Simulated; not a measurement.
## Collinear magnetic orders of Fe

Does Fe prefer parallel or opposed moments?

Main program and level: unnamed code; PBEsol; plane-wave spin-polarised DFT, collinear, default PAW files, self-consistent single point.

Most raw output is cut from this account.

The database entry behind the starting cell differs from later determinations by our own check (an axis about 0.7 % long against later determinations), so it need not match the best structure at ambient conditions.

In doubt: warnings of the run leave room for a lower electronic state (step 4), so energies may not be the lowest and differences between runs may mislead.

## (1) Set-up

Symmetry: Im-3m, No. 229, cubic system. The conventional cell has a = 2.886 Å, b = 2.886 Å, c = 2.886 Å, α = 90.00°, β = 90.00°, γ = 90.00°. Fe has 8 Fe at 2.50 Å nearest.

## (2) Run 1 (ferro +)

A self-consistent run from these starting moments shows which magnetic state they lead to.

All moments start parallel, the simplest order.

Contents of input.yaml:

```yaml
crystal:
  lattice:
    - [-1.443, 1.443, 1.443]
    - [1.443, -1.443, 1.443]
    - [1.443, 1.443, -1.443]
  atoms:
    - { symbol: Fe, position: [0.0, 0.0, 0.0], spin: 2.8 }
magnetization:
  spin_polarized: true
kpoints:
  mp_grid: { grid: [22, 22, 22] }
hamiltonian:
  xc: pbesol
scf:
  occupations: { method: fermi_dirac, width: 0.15 }
checkpoint:
  write: ground.run
  compress: false
  write_wavefunctions: false
  write_every: 100000
```

Run with:

```sh
$ dft run input.yaml --threads 4 --pin off --max-ram 8192MiB --backend cpu --events-out ev --progress --plain --runs-dir out
```

Wall time 2.9 s (4 threads of Arm Neoverse V1, shared host); peak memory 0.36 GiB; 9.8 s of CPU time.

Site moment by atom:

| atom | site moment (μB) |
| --- | --- |
| Fe1 | 2.32 |

The run ends ferromagnetic, with moments up to 2.32 μB.

## (3) Run 2 (antiferro q=(1/2,1/2,1/2) +−)

Wavevectors q are in fractions of the reciprocal vectors of the first cell as typed.

Opposed moments come next; the k mesh has the same density, so that energies compare.

This order needs a doubled cell of 2 atoms.

input.yaml, the sections that differ from step 2:

```yaml
crystal:
  lattice:
    - [-2.886, 2.886, 2.886]
    - [0.0, 0.0, 2.886]
    - [0.0, 2.886, 0.0]
  atoms:
    - { symbol: Fe, position: [0.0, 0.0, 0.0], spin: 2.8 }
    - { symbol: Fe, position: [0.5, 0.0, 0.0], spin: -2.8 }
kpoints:
  mp_grid: { grid: [11, 22, 22] }
# magnetization, hamiltonian, scf, checkpoint: as in step 2
```

Run time: 57 s. Hardware: 4 threads; peak memory 0.89 GiB.

Site moment by atom:

| atom | site moment (μB) |
| --- | --- |
| Fe1 | -2.32 |
| Fe2 | -2.32 |

The run ends ferromagnetic, with moments up to 2.32 μB; some typed moments turned over.

## (4) Order 3, typed as antiferro q=(0,0,1/2) +−

The density is converged from the given moments; the state reached depends on that start.

The cell is doubled to 2 atoms to hold this order.

This run holds the same structure in another cell (a 4.999 → 2.499 Å, b 2.886 → 2.499 Å, c 2.886 → 4.999 Å, α 90.0 → 109.5°, β 54.7 → 109.5°, γ 54.7 → 109.5°).

input.yaml, the sections that differ from step 3:

```yaml
crystal:
  lattice:
    - [-1.443, 1.443, 1.443]
    - [1.443, -1.443, 1.443]
    - [2.886, 2.886, -2.886]
  atoms:
    - { symbol: Fe, position: [0.0, 0.0, 0.0], spin: 2.8 }
    - { symbol: Fe, position: [0.0, 0.0, 0.5], spin: -2.8 }
kpoints:
  mp_grid: { grid: [22, 22, 11] }
# magnetization, hamiltonian, scf, checkpoint: as in step 3
```

It took 11 s on 4 threads; peak memory 0.83 GiB.

Site moment by atom:

| atom | site moment (μB) |
| --- | --- |
| Fe1 | 2.08 |
| Fe2 | -2.08 |

The run ends antiferromagnetic, with moments up to 2.08 μB, 196 meV an atom above the first run in free energy.

## (5) The states side by side

Lowest of the starts tried; no proof of the ground state; «order kept» is no where a typed moment turned over or fell under 0.15 μB. Ranking, by row:

| typed order | final state | order kept | energy over the lowest (meV an atom) | energy (meV a magnetic atom) | largest moment (μB) | net moment (μB a cell) | atoms |
| --- | --- | --- | --- | --- | --- | --- | --- |
| ferro + | ferromagnetic | yes | 0 | 0 | 2.319 | 2.276 | 1 |
| antiferro q=(1/2,1/2,1/2) +- | ferromagnetic | no | 0.001 | 0.001 | 2.319 | -4.552 | 2 |
| antiferro q=(0,0,1/2) +- | antiferromagnetic | yes | 196.4 | 196.4 | 2.076 | 0 | 2 |

## (6) Summary of results

| Property | Result |
| --- | --- |
| lowest state found | ferromagnetic (typed ferro +) |
| largest site moment in that state | 2.32 μB |
| net moment a cell in that state | 2.28 μB |
| next state | antiferromagnetic, 196 meV a magnetic atom higher |

In words: Of the runs that finished, the ferromagnetic state from the start «ferro +» lies lowest, with moments up to 2.32 μB, 196 meV a magnetic atom below the next, an antiferromagnetic state. 1 of 3 starts lost or turned typed moments, so their energies belong to the state reached, not the one typed.

**Limits.** Only free energies at a smearing of 0.15 eV are compared; with states at the Fermi level the differences shift at zero width. Only 2 distinct collinear end states were compared; further patterns, canted and longer-period orders are not in the ranking. The cell is a database entry; whether it is the phase that this substance takes at low temperature was not checked, so the results belong to this structure alone.

[Logs and program files are shortened in this print: banners, set-up blocks, solver, clock and traceback lines can be left out without a mark of their own.]

[Logs are printed without paths, hosts, clocks, repeated set-up lines and the standing remarks that a program may print on its own settings, such as how far it seeks lower states.]

[Hosts, paths, dates, database ids (printed as entryN), source tags and the programs' standing remarks are cut or masked in the printed files.]

[Where a cell is said to come from a database of computed structures, the database is the Materials Project.]
